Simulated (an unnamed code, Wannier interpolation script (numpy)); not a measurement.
# GaCo: Hall response under strain

Aim: follow the Hall conductivities of GaCo as the cell is strained.

Program: the unnamed code. Level of theory: PBE, plane waves, spinors with spin–orbit coupling; Wannier interpolation. Results are calculated unless marked as measured.

**1. The structure**

The structure is cubic, space group Pm-3m (No. 221). The conventional cell has a = 2.878 Å, b = 2.878 Å, c = 2.878 Å, α = 90.00°, β = 90.00°, γ = 90.00°. Nearest to Ga lie 8 Co at 2.49 Å. Nearest to Co lie 8 Ga at 2.49 Å. Farther neighbours are not listed.

Structure file:

```cif
data_structure
_symmetry_space_group_name_H-M 'P 1'
_symmetry_Int_Tables_number 1
_cell_length_a 2.8780
_cell_length_b 2.8780
_cell_length_c 2.8780
_cell_angle_alpha 90.000
_cell_angle_beta 90.000
_cell_angle_gamma 90.000
_cell_volume 23.84
loop_
_atom_site_label
_atom_site_type_symbol
_atom_site_fract_x
_atom_site_fract_y
_atom_site_fract_z
_atom_site_occupancy
Ga1 Ga 0.50000 0.50000 0.50000 1
Co2 Co 0.00000 0.00000 0.00000 1
```

The cell is taken from the Crystallography Open Database. 

**2. Self-consistent run, the unnamed code**

Without spin–orbit coupling the anomalous Hall conductivity of a collinear magnet vanishes, so the run uses two-component states. It also sets the energy scale for the windows of the Wannier step. With the coupling on, the direction of the moments lowers the symmetry and decides which components may be finite. A path through the zone is solved too, as a test for the model.

Starting order: parallel moments, majority spin along (0.00, 0.00, 1.00).

The input, input.yaml:

```yaml
crystal:
  lattice:
    - [2.878, 0.0, 0.0]
    - [0.0, 2.878, 0.0]
    - [0.0, 0.0, 2.878]
  atoms:
    - { symbol: Ga, position: [0.5, 0.5, 0.5] }
    - { symbol: Co, position: [0.0, 0.0, 0.0], spin: 2.0, spin_axis: [0.0, 0.0, 1.0] }
kpoints:
  mp_grid: { grid: [7, 7, 7] }
  band_path:
    path:
      - [0.0, 0.0, 0.0]
      - [0.0, 0.5, 0.0]
      - [0.5, 0.5, 0.0]
      - [0.0, 0.0, 0.0]
      - [0.5, 0.5, 0.5]
      - [0.0, 0.5, 0.0]
    npoints: 15
scf:
  occupations: { method: fermi_dirac, width: 0.05 }
  n_extra_bands: 16
  max_iter: 120
hamiltonian:
  xc: pbe
  pseudopotentials: { kind: nc_fr }
magnetization:
  noncollinear: true
  spin_orbit: true
basis:
  ecutwfc: 1040.0
output:
  write_bands: true
  eigenvalues: true
checkpoint:
  write: ck
```

On the command line:

```bash
$ dft run input.yaml --threads 2 --pin off --max-ram 5120MiB --backend cpu --events-out ev --progress --plain --runs-dir out
```

Numbers of over 12 decimals in the logs are rounded to 6 here.

The log of the run:

```text
Warning: basis.ecutwfc = 1040 eV is below the records' recommended 1306.14654 eV, and the density's cutoff is lower with it unless basis.ecutrho_ratio is high enough to keep the records' density cutoff: compare with a run at a higher cutoff
scf.n_extra_bands = 16 over 30 filled bands (N_el = 30.0): the run solves 46 bands
Engine: dft, aarch64-unknown-linux-gnu
Pseudopotentials: kind: nc_fr
[...]
k-point 0: bands = [... 26 lower, 17.3007, 17.3496, 17.4214, 17.4456, 23.0368, 23.0384, 23.3445, 23.3461, ... 12 higher]
  k-point 1: bands = [... 26 lower, 17.1093, 17.1677, 17.3197, 17.4009, 20.9968, 21.0344, 23.8057, 23.8065, ... 12 higher]
  k-point 2: bands = [... 26 lower, 16.6588, 16.7389, 17.3066, 17.3988, 18.6338, 18.7847, 25.5095, 25.5145, ... 12 higher]
  k-point 39: bands = [... 26 lower, 17.7468, 17.7587, 19.0232, 19.0545, 19.8966, 19.8980, 21.2947, 21.3094, ... 12 higher]
[key lines of the parts left out:]
SCF converged after 23 iterations
Magnetization: |M| = 0.1307 μB,  M = (-0.0000, +0.0000, +0.1307) μB
Free energy (F): -6244.767255 eV
Fermi energy:    18.071754 eV
```

The job ended after 63 s (2 threads of Arm Neoverse V1, shared host; peak memory 0.52 GiB; 2.1 min of CPU time).

Read from the output:

```yaml
fermi_energy: 18.07 eV
magnetization: 0.1307 μB
```

The largest moment falls to 0.13 μB, under the 0.15 μB that was set as the limit, so the next steps treat the state as non-magnetic and average over time reversal.

The cutoff lies under the one recommended for these potentials, to save time; total energies need not be converged at it.

**3. Overlaps and projections**

The dense sums are done on a tight-binding model made from this coarse mesh. The frozen window covers the Fermi energy, where the model has to be best; the outer window reaches high to give the trial orbitals states to project on.

Trial orbitals: Ga 4s, Ga 4p, Co 4s, Co 4p and Co 3d (26 spinor functions). The windows are counted from the Fermi energy of the run before: outer to 47.7 eV above it, frozen to 3.0 eV.

input.yaml, the sections that differ from step 2:

```yaml
kpoints:
  mp_grid: { grid: [7, 7, 7] }
checkpoint:
  read: ck
  post_process_only: true
output:
  wannier:
    kmesh: [5, 5, 5]
    projections:
      - { species: Ga, l: s, shell: 4 }
      - { species: Ga, l: p, shell: 4 }
      - { species: Co, l: s, shell: 4 }
      - { species: Co, l: p, shell: 4 }
      - { species: Co, l: d, shell: 3 }
    seedname: w
    disentanglement: { window: [5.8, 65.75], frozen_window: [5.8, 21.07] }
# crystal, scf, hamiltonian, magnetization, basis: as in step 2
```

The log of the run:

```text
[...]
Co: the file doesn't list 4p, so it is added from the neutral free atom
[...]
Crystal: 2 atoms, lattice volume = 23.838 Å³
Basis set: ecut = 1040 eV, 1839 PW (Γ)
Bands: 46, of which v1, the nominal top of the filled ones, is band 30 counted from 1 (29 counted from 0)
Symmetry: 8 space group operations + 8 with time reversal
[...]
k-points: 40 of 343 (time reversal used)
[...]
--- Band table (eV; the first three rows and the last of 40) ---
  k-point 0: bands = [... 26 lower, 17.3007, 17.3496, 17.4214, 17.4456, 23.0368, 23.0384, 23.3445, 23.3461, ... 12 higher]
  k-point 1: bands = [... 26 lower, 17.1093, 17.1677, 17.3197, 17.4009, 20.9968, 21.0344, 23.8057, 23.8065, ... 12 higher]
  k-point 2: bands = [... 26 lower, 16.6588, 16.7389, 17.3066, 17.3988, 18.6338, 18.7847, 25.5095, 25.5145, ... 12 higher]
  k-point 39: bands = [... 26 lower, 17.7468, 17.7587, 19.0232, 19.0545, 19.8966, 19.8980, 21.2947, 21.3094, ... 12 higher]
[key lines of the parts left out:]
Magnetization: |M| = 0.1307 μB,  M = (+0.0000, -0.0000, +0.1307) μB
Free energy (F): -6244.767255 eV
Fermi energy:    18.071754 eV
```

It took 72 s on 2 threads; peak memory 1.1 GiB.

The run warns that some states missed the solver's threshold; the test on the path below shows whether that reached the model.

The run wrote the overlaps, projections and energies for the next step.

**4. Berry-phase sums**

The spin Berry curvature peaks sharply where spin–orbit coupling splits states near the Fermi energy, so the sum is repeated on finer meshes, and a temperature smooths the occupation step.

A script picks the subspace from the projections, lowers the spread by a short descent, and takes spin and orbital operators from the orthonormalised projections. Pairs of states closer than 0.02 eV are damped in the spin and orbital sums (the key broadening serves the optics alone). Meshes are rounded to multiples of the Wannier mesh, and the results are averaged over the point group, which imposes its zeros and equalities. The tops of the windows are set anew from the energies on the Wannier mesh. Vectors are given as (σ_yz, σ_zx, σ_xy). The axis is that of the majority spin, which the programs print as a positive magnetization (up less down electrons); the magnetic moment of electrons points against their spin, so papers that count along it give the other sign.

The input, berry.in:

```
seed = w
model = projections
fermi_energy = 18.07175
temperature = 200
threads = 2
electrons = 12
meshes = 25 25 25  60 60 60  85 85 85
reduce_mesh = true
outer_window = 5.8 63.08
frozen_window = 5.8 21.07
subspace_iterations = 15
spread_steps = 150
start = atomic
broadening = 0.2
bands_file = bands.tsv
path = 0 0 0  0 0.5 0  0.5 0.5 0  0 0 0  0.5 0.5 0.5  0 0.5 0
check_window = 1.5
```

On the command line:

```bash
$ python berry.py berry.in
```

The log of the run:

```text
Wannier interpolation of Berry-phase quantities

 bands 84, functions 26, k-points 125 (5 5 5), neighbours 6
 states in the outer window: 52 to 65; frozen: 12 to 16
 subspace: Omega_I = 16.8486 A^2 after 15 iterations; least singular value of the projections 1.19e-01; spread descent 18 steps; share on the trial orbitals 0.9883
 total spread 27.9096 A^2
   n      centre (A)                     spread (A^2)
   1    1.4390    1.4390    1.4390     1.2850
   2    1.4390    1.4390    1.4390     1.2851
   3    1.4390    1.4390    1.4390     1.2904
   4    1.4390    1.4390    1.4390     1.2909
   5    1.4390    1.4390    1.4390     1.2904
   6    1.4390    1.4390    1.4390     1.2909
[...]
sums are averaged over 96 operations of the point group (48 with time reversal)
 Fermi level of the model for 12 electrons at 200 K: 18.0318 eV (-40 meV from the typed one)

 bands on the path within 1.5 eV of the Fermi level: miss against the run's own, r.m.s. 22.1 meV, largest 153 meV (858 levels)
 model ready after 10 s

 anomalous Hall conductivity at the Fermi level (S/cm)
   mesh            T = 0: yz          zx          xy    |  T: yz          zx          xy       seconds   points summed
   25   25   25          0.0         0.0         0.0  |         0.0         0.0         0.0      10.7     15625
   60   60   60          0.0         0.0         0.0  |         0.0         0.0         0.0       7.0     10500
   85   85   85          0.0         0.0         0.0  |         0.0         0.0         0.0      13.7     20625
 mesh 25 25 25: spin Hall z:xy x:yz y:zx     133.4     133.4     133.4; orbital     885.5     885.5     885.5; Nernst   0.000   0.000   0.000
 mesh 60 60 60: spin Hall z:xy x:yz y:zx     129.9     129.9     129.9; orbital     865.5     865.5     865.5; Nernst   0.000   0.000   0.000
 mesh 85 85 85: spin Hall z:xy x:yz y:zx     131.6     131.6     131.6; orbital     854.0     854.0     854.0; Nernst   0.000   0.000   0.000
 largest part removed by the averaging on the shifted mesh 25 25 25 (noise of model and mesh): ahc 67, shc 71, ohc 237

 at the Fermi level, T = 200 K: states below 12.000, density of states 1.641 /eV a cell
[...]
plasma energies xx yy zz (eV):    4.084    4.084    4.084
[...]
spin Hall conductivity ((hbar/e) S/cm); rows current, columns field
   x         0.0        0.0        0.0
             0.0        0.0      131.6
             0.0     -131.6        0.0
   y         0.0        0.0     -131.6
             0.0        0.0        0.0
           131.6        0.0        0.0
   z         0.0      131.6        0.0
          -131.6        0.0        0.0
             0.0        0.0        0.0
 orbital (atom-centred) Hall conductivity ((hbar/e) S/cm); rows current, columns field
   x         0.0        0.0        0.0
             0.0        0.0      854.0
             0.0     -854.0        0.0
   y         0.0        0.0     -854.0
             0.0        0.0        0.0
           854.0        0.0        0.0
   z         0.0      854.0        0.0
          -854.0        0.0        0.0
             0.0        0.0        0.0
[...]
done after 42 s
```

Run time: 42 s. Hardware: 2 threads; peak memory 0.45 GiB; 77 s of CPU time.

Counting electrons on the dense mesh moves the Fermi energy by -40 meV from the typed one; the mesh and smearing of the self-consistent run and the miss of the model all enter. All sums of the script use the moved value.

The model follows the run's bands within 1.5 eV of the Fermi energy to 22 meV r.m.s. and 153 meV at worst, inside the 50 and 400 meV that were set as limits.

On the meshes from coarse to fine the spin Hall component z:xy at 200 K reads 133, 130 and 132 (hbar/e) S/cm. The last step changes it by about 1 %, so at the Fermi energy the sum has settled for this model.

T = 200 K, mesh [85, 85, 85]. The spin Hall conductivity, z:xy = x:yz = y:zx by shift of the Fermi energy, zero at the neutral filling:

shift of the Fermi energy (eV), spin Hall conductivity, z:xy = x:yz = y:zx ((hbar/e) S/cm) and a bar from the least value:
```
    -1.50      -1106 
    -1.40       -633 #########
    -1.30       -347 ##############
    -1.20       -192 #################
    -1.10       -324 ###############
    -1.00         65 ######################
    -0.90        487 ##############################
    -0.80        432 #############################
    -0.65        243 #########################
    -0.55        179 ########################
    -0.45        154 ########################
    -0.35        156 ########################
    -0.25        144 ########################
    -0.15        141 #######################
    -0.05        135 #######################
     0.00        132 #######################
     0.05        115 #######################
     0.15        107 #######################
     0.25        103 #######################
     0.35         96 #######################
     0.45         84 ######################
     0.55         74 ######################
     0.65         58 ######################
     0.80         32 #####################
     0.90         21 #####################
     1.00         21 #####################
     1.10         19 #####################
     1.20         30 #####################
     1.30         22 #####################
     1.40         50 ######################
     1.50         59 ######################
```

**5. Self-consistent run, the unnamed code**

The cell is changed (volume strain +0.060, counted from the unstrained cell), and the chain is run anew.

Starting order: parallel moments, majority spin along (0.00, 0.00, 1.00).

The cell differs from the one that the last finished run ended in (a 2.878 → 2.934 Å, b 2.878 → 2.934 Å, c 2.878 → 2.934 Å).

input.yaml, the sections that differ from step 3:

```yaml
crystal:
  lattice:
    - [2.9344457, 0.0, 0.0]
    - [0.0, 2.9344457, 0.0]
    - [0.0, 0.0, 2.9344457]
  atoms:
    - { symbol: Ga, position: [0.5, 0.5, 0.5] }
    - { symbol: Co, position: [0.0, 0.0, 0.0], spin: 2.0, spin_axis: [0.0, 0.0, 1.0] }
kpoints:
  mp_grid: { grid: [7, 7, 7] }
  band_path:
    path:
      - [0.0, 0.0, 0.0]
      - [0.0, 0.5, 0.0]
      - [0.5, 0.5, 0.0]
      - [0.0, 0.0, 0.0]
      - [0.5, 0.5, 0.5]
      - [0.0, 0.5, 0.0]
    npoints: 15
output:
  write_bands: true
  eigenvalues: true
checkpoint:
  write: ck
# scf, hamiltonian, magnetization, basis: as in step 3
```

On the command line:

```bash
$ dft run input.yaml --threads 2 --pin off --max-ram 5120MiB --backend cpu --events-out ev --progress --plain --runs-dir out
```

The log of the run:

```text
[...]
Crystal: 2 atoms, lattice volume = 25.268 Å³
Basis set: ecut = 1040 eV, 1935 PW (Γ)
Bands: 46, of which v1, the nominal top of the filled ones, is band 30 counted from 1 (29 counted from 0)
Symmetry: 8 space group operations + 8 with time reversal
[...]
k-points: 40 of 343 (time reversal used)
[...]
k-point 0: bands = [... 26 lower, 16.1177, 16.1870, 16.2519, 16.2794, 21.6111, 21.6149, 21.9018, 21.9059, ... 12 higher]
  k-point 1: bands = [... 26 lower, 15.9672, 16.0165, 16.1383, 16.2379, 19.6036, 19.6495, 22.3325, 22.3387, ... 12 higher]
  k-point 2: bands = [... 26 lower, 15.5493, 15.6285, 16.1187, 16.2373, 17.3085, 17.5126, 23.9436, 23.9449, ... 12 higher]
  k-point 39: bands = [... 26 lower, 16.5886, 16.6008, 17.5334, 17.5667, 18.5151, 18.5186, 19.9324, 19.9478, ... 12 higher]
[key lines of the parts left out:]
SCF converged after 26 iterations
Magnetization: |M| = 0.1674 μB,  M = (+0.0000, -0.0000, +0.1674) μB
Free energy (F): -6244.735918 eV
Fermi energy:    16.804981 eV
```

Run time: 63 s. Hardware: 2 threads; peak memory 0.53 GiB.

This step gave:

| Property | Result |
| --- | --- |
| Fermi energy | 16.80 eV |
| magnetization | 0.1674 μB |

The largest moment ends at 0.18 μB, far under the largest typed one.

**6. Overlaps and projections**

The Wannier step is made anew for this run.

Trial orbitals: Ga 4s, Ga 4p, Co 4s, Co 4p and Co 3d (26 spinor functions). The windows are counted from the Fermi energy of the run before: outer to 45.9 eV above it, frozen to 3.0 eV.

input.yaml, the sections that differ from step 5:

```yaml
kpoints:
  mp_grid: { grid: [7, 7, 7] }
checkpoint:
  read: ck
  post_process_only: true
output:
  wannier:
    kmesh: [5, 5, 5]
    projections:
      - { species: Ga, l: s, shell: 4 }
      - { species: Ga, l: p, shell: 4 }
      - { species: Co, l: s, shell: 4 }
      - { species: Co, l: p, shell: 4 }
      - { species: Co, l: d, shell: 3 }
    seedname: w
    disentanglement: { window: [5.04, 62.67], frozen_window: [5.04, 19.8] }
# crystal, scf, hamiltonian, magnetization, basis: as in step 5
```

The log of the run:

```text
[...]
Co: the file doesn't list 4p, so it is added from the neutral free atom
[...]
Crystal: 2 atoms, lattice volume = 25.268 Å³
Basis set: ecut = 1040 eV, 1935 PW (Γ)
Bands: 46, of which v1, the nominal top of the filled ones, is band 30 counted from 1 (29 counted from 0)
Symmetry: 8 space group operations + 8 with time reversal
[...]
k-points: 40 of 343 (time reversal used)
[...]
--- Band table (eV; the first three rows and the last of 40) ---
  k-point 0: bands = [... 26 lower, 16.1177, 16.1870, 16.2519, 16.2794, 21.6111, 21.6149, 21.9018, 21.9059, ... 12 higher]
  k-point 1: bands = [... 26 lower, 15.9672, 16.0165, 16.1383, 16.2379, 19.6036, 19.6495, 22.3325, 22.3387, ... 12 higher]
  k-point 2: bands = [... 26 lower, 15.5493, 15.6285, 16.1187, 16.2373, 17.3085, 17.5126, 23.9436, 23.9449, ... 12 higher]
  k-point 39: bands = [... 26 lower, 16.5886, 16.6008, 17.5334, 17.5667, 18.5151, 18.5186, 19.9324, 19.9478, ... 12 higher]
[key lines of the parts left out:]
Magnetization: |M| = 0.1674 μB,  M = (+0.0000, -0.0000, +0.1674) μB
Free energy (F): -6244.735918 eV
Fermi energy:    16.804981 eV
```

Run time: 77 s. Hardware: 2 threads; peak memory 1.1 GiB; 2.5 min of CPU time.

The run warns that some states missed the solver's threshold; the test on the path below shows whether that reached the model.

The run wrote the overlaps, projections and energies for the next step.

(Part 1 of 2 ends here.)

[Logs and program files are shortened in this print: banners, set-up blocks, solver, clock and traceback lines can be left out without a mark of their own.]

[Logs are printed without paths, hosts, clocks, repeated set-up lines and the standing remarks that a program may print on its own settings, such as how far it seeks lower states.]

[Hosts, paths, dates, database ids (printed as entryN), source tags and the programs' standing remarks are cut or masked in the printed files.]

[Where a cell is said to come from a database of computed structures, the database is the Materials Project.]

[Lattice constants of own cells that a recipe calls measured were typed without a cited source.]
